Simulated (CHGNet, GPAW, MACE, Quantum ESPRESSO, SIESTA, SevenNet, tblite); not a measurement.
# SIESTA runs on Pmmn (COD entry) TiNCl, displaced supercell (72 atoms), part 2 of 2

How do the settings of SIESTA change the result for Pmmn (COD entry) TiNCl, displaced supercell (72 atoms)? A plane-wave run serves as the yardstick.

Program: SIESTA 5.4.2; the method stands at each step. Banners, paths, timers and routine set-up lines are dropped from the logs unmarked, and long logs keep their key lines alone; longer cuts are marked. The potentials were converted by us to PSML.

So far. Step 2 (PBE, DZP, shift 0.01 Ry, mesh 500 Ry): Forces lie 6.7 % from the reference's. Step 3 (PBE, DZP, shift 0.01 Ry, mesh 200 Ry): Against the first run (6.7 %), the force difference from the reference is 6.8 %: the change moves forces by 4.2 meV/Å r.m.s., so most of the difference comes from elsewhere.

### 4. PBE, DZ, shift 0.01 Ry, mesh 500 Ry

Method: Kohn-Sham DFT, PBE, PseudoDojo 0.4.1 norm-conserving pseudopotentials (converted to PSML), numerical atomic orbitals (DZ), diagonalisation.

Input file input.fdf:

```
SystemLabel cell
NumberOfAtoms 72
NumberOfSpecies 3
%block ChemicalSpeciesLabel
  1 22 Ti
  2 7 N
  3 17 Cl
%endblock ChemicalSpeciesLabel
LatticeConstant 1.0 Ang
%block LatticeVectors
  13.55328 0.00000 0.00000
  0.00000 12.28344 0.00000
  0.00000 0.00000 7.80300
%endblock LatticeVectors
PAO.BasisSize DZ
PAO.EnergyShift 0.01 Ry
XC.Functional GGA
XC.Authors PBE
MeshCutoff 500 Ry
%block kgrid_Monkhorst_Pack
  1 0 0 0.0
  0 1 0 0.0
  0 0 1 0.0
%endblock kgrid_Monkhorst_Pack
SolutionMethod diagon
OccupationFunction FD
ElectronicTemperature 580 K
SCF.Mixer.Method Pulay
SCF.Mixer.Weight 0.15
SCF.Mixer.History 8
SCF.Mix Hamiltonian
MaxSCFIterations 300
SCF.DM.Tolerance 1e-04
SCF.H.Tolerance 1.0e-3 eV
WriteForces T
Write.HirshfeldPop T
Write.VoronoiPop T
Write.DM F
Write.H F
XML.Write F
AtomicCoordinatesFormat Fractional
%block AtomicCoordinatesAndAtomicSpecies
[... 72 atom lines left out: the same atoms as in the first run ...]
%endblock AtomicCoordinatesAndAtomicSpecies
```

The run is started by

```
$ OMP_NUM_THREADS=1 mpirun -np 2 siesta < input.fdf > output.txt
```

The log of the run:

```text
Version         : 5.4.2
reinit: System Name:
reinit: System Label: cell
initatom: Reading input for the pseudopotentials and atomic orbitals ----------
Species number:   1 Atomic number:   22 Label: Ti
Species number:   2 Atomic number:    7 Label: N
Species number:   3 Atomic number:   17 Label: Cl
Ground state valence configuration (from tables):   4s02  4p00  3d02  4f00
[... lines left out ...]
SCF Convergence by DM+H criterion
[... lines left out ...]
SCF cycle converged after 15 iterations
[... lines left out ...]
   Max    3.762932
[... lines left out ...]
   Max    3.762932    constrained
Stress tensor Voigt[x,y,z,yz,xz,xy] (kbar):       96.01      140.42       15.83        2.44        1.15        0.84
[... lines left out ...]
siesta: FreeEng =    -56293.015027
[... lines left out ...]
siesta:         Fermi =      -5.638562
[... lines left out ...]
siesta:         -84.08435700       -158.71161404  kBar
[... lines left out ...]
    (Free)E + p_basis*V_orbitals       =      -56267.941492 eV
    (Free)Eharris+ p_basis*V_orbitals  =      -56267.941499 eV
Hirshfeld Atomic Populations:
Atom #   charge [q] valence [e]  Species
     1     0.360445   11.639555  Ti
     2     0.343015   11.656985  Ti
     3    -0.304050    5.304050  N
     4    -0.309451    5.309451  N
     5    -0.081100    7.081100  Cl
     6    -0.056234    7.056234  Cl
     7     0.369816   11.630184  Ti
[...]
9    -0.308541    5.308541  N
[...]
11    -0.011046    7.011046  Cl
[...]
--------------------
 Total    -0.000036
Voronoi Atomic Populations:
Atom #   charge [q] valence [e]  Species
[...]
67     0.432133   11.567867  Ti
    68     0.431962   11.568038  Ti
    69    -0.379146    5.379146  N
    70    -0.372505    5.372505  N
    71    -0.075191    7.075191  Cl
    72    -0.077419    7.077419  Cl
--------------------
 Total    -0.000036
```

Against the reference:

- r.m.s. force component: 0.9429 eV/Å
- r.m.s. difference of force components: 161.7 meV/Å
- longest difference of force vectors: 609.9 meV/Å
- force difference over r.m.s. force: 19.43 %
- slope of forces against the reference's: 1.123
- correlation of force components: 0.9911
- gap (highest filled to lowest empty level): 0.5238 eV
- gap difference: -0.1156 eV
- pressure: -8.408 GPa
- pressure difference: -2.602 GPa

This is a coarse setting, run to see what it loses.

Against the first run (6.7 %), the force difference from the reference is 19 %, with 768 basis functions against 1080: the smaller basis costs accuracy.

### 5. The ladder

Differences are against the plane-wave reference, forces as r.m.s. over components; share is that over the reference's r.m.s. force, slope the least-squares factor from reference forces to these. Total energies of different programs have different zeros and aren't compared.

| run | Δ force, r.m.s. (meV/Å) | share (%) | slope | Δ pressure (GPa) | Δ gap (eV) | cores | CPU time | memory (GiB) |
| --- | --- | --- | --- | --- | --- | --- | --- | --- |
| reference | - | - | - | - | - | 1 | 19 min | 4.0 |
| SIESTA PBE, DZP, shift 0.01 Ry, mesh 500 Ry | 55.9 | 6.72 | 0.986 | -1.05 | -0.120 | 2 | - | - |
| SIESTA PBE, DZP, shift 0.01 Ry, mesh 200 Ry | 56.5 | 6.78 | 0.987 | -1.04 | -0.120 | 2 | - | - |
| SIESTA PBE, DZ, shift 0.01 Ry, mesh 500 Ry (coarse) | 162 | 19.4 | 1.123 | -2.60 | -0.116 | 2 | - | - |

Rows marked coarse were listed beforehand as settings not expected to be converged; some can still land near the reference.

CPU time is summed over cores on a shared host, where runs went side by side, so it is rough. Memory under MPI is the largest rank's times the ranks.

Within one program, basis, potentials and functional, energies share a zero. Each run against its twin at the usual cutoff or grid and solver:

| run | twin | Δ energy (meV/atom) | Δ force, r.m.s. (meV/Å) |
| --- | --- | --- | --- |
| SIESTA PBE, DZP, shift 0.01 Ry, mesh 200 Ry | DZP, shift 0.01 Ry, mesh 500 Ry | -0.188 | 4.24 |

A second geometry, displaced anew (every atom was moved at random, 0.04 Å r.m.s. a Cartesian component), gives an energy difference that all programs can be tested on. The reference puts it at -7.246 meV/atom.

| run | energy less the first geometry's (meV/atom) | error (meV/atom) | force share at the second geometry (%) |
| --- | --- | --- | --- |
| SIESTA PBE, DZP, shift 0.01 Ry, mesh 500 Ry | -6.862 | 0.383 | 7.28 |
| SIESTA PBE, DZP, shift 0.01 Ry, mesh 200 Ry | -6.859 | 0.386 | 7.29 |
| SIESTA PBE, DZ, shift 0.01 Ry, mesh 500 Ry | -7.783 | -0.538 | 20.1 |

### 6. Results

```yaml
nearest_in_forces: SIESTA PBE, DZP, shift 0.01 Ry, mesh 500 Ry, 6.7 %
```

**Reading.** The PBE runs in local orbitals, coarse settings apart, differ by 6.7 % (SIESTA PBE, DZP, shift 0.01 Ry, mesh 500 Ry) to 6.8 % (SIESTA PBE, DZP, shift 0.01 Ry, mesh 200 Ry); basis, grid and potentials can all enter. Runs with settings chosen to be coarse differ by 19 % (SIESTA PBE, DZ, shift 0.01 Ry, mesh 500 Ry), their programs' other errors included. SIESTA PBE, DZ, shift 0.01 Ry, mesh 500 Ry stiffens the forces by a factor of 1.12 while following their directions (correlation 0.991); the slopes of the 3 SIESTA runs lie between 0.99 and 1.12. At the same functional, the gap of these runs lies 0.12 eV below the reference's 0.639 eV. These are spacings on the run's k-points, which needn't hold the band edges. In pressure, SIESTA PBE, DZ, shift 0.01 Ry, mesh 500 Ry misses by -2.6 GPa, at the same functional. The energy difference between the two geometries, -7.25 meV/atom in the reference, is met best by SIESTA PBE, DZP, shift 0.01 Ry, mesh 500 Ry (+0.383) and SIESTA PBE, DZP, shift 0.01 Ry, mesh 200 Ry (+0.386) and worst by SIESTA PBE, DZ, shift 0.01 Ry, mesh 500 Ry (coarse) (-0.538). The reference's pressure holds the uncorrected Pulay stress of its 60 Ry basis, so small pressure differences, and their order, may be the reference's own error. The reference's stress is far from hydrostatic: its diagonal is -7.7, -10.2, 0.4 GPa, compression counted positive. The reference's pressure of -5.8 GPa belongs to a cell and atoms that aren't relaxed at this level. The runs have no spin polarisation, so any moments at edges, vacancies or dangling bonds can't form. The electronic-structure runs sample only Γ, in a cell whose shortest periodic width is 8 Å.

[Also dropped from logs without a mark: logging warnings of Python, and SIESTA's first energy breakdown and zero terms.]

[Logs are printed without paths, hosts, clocks, repeated set-up lines and the standing remarks that a program may print on its own settings, such as how far it seeks lower states.]

[Hosts, paths, dates, database ids (printed as entryN), source tags and the programs' standing remarks are cut or masked in the printed files.]

[This study's Quantum ESPRESSO runs used version 7.5.]
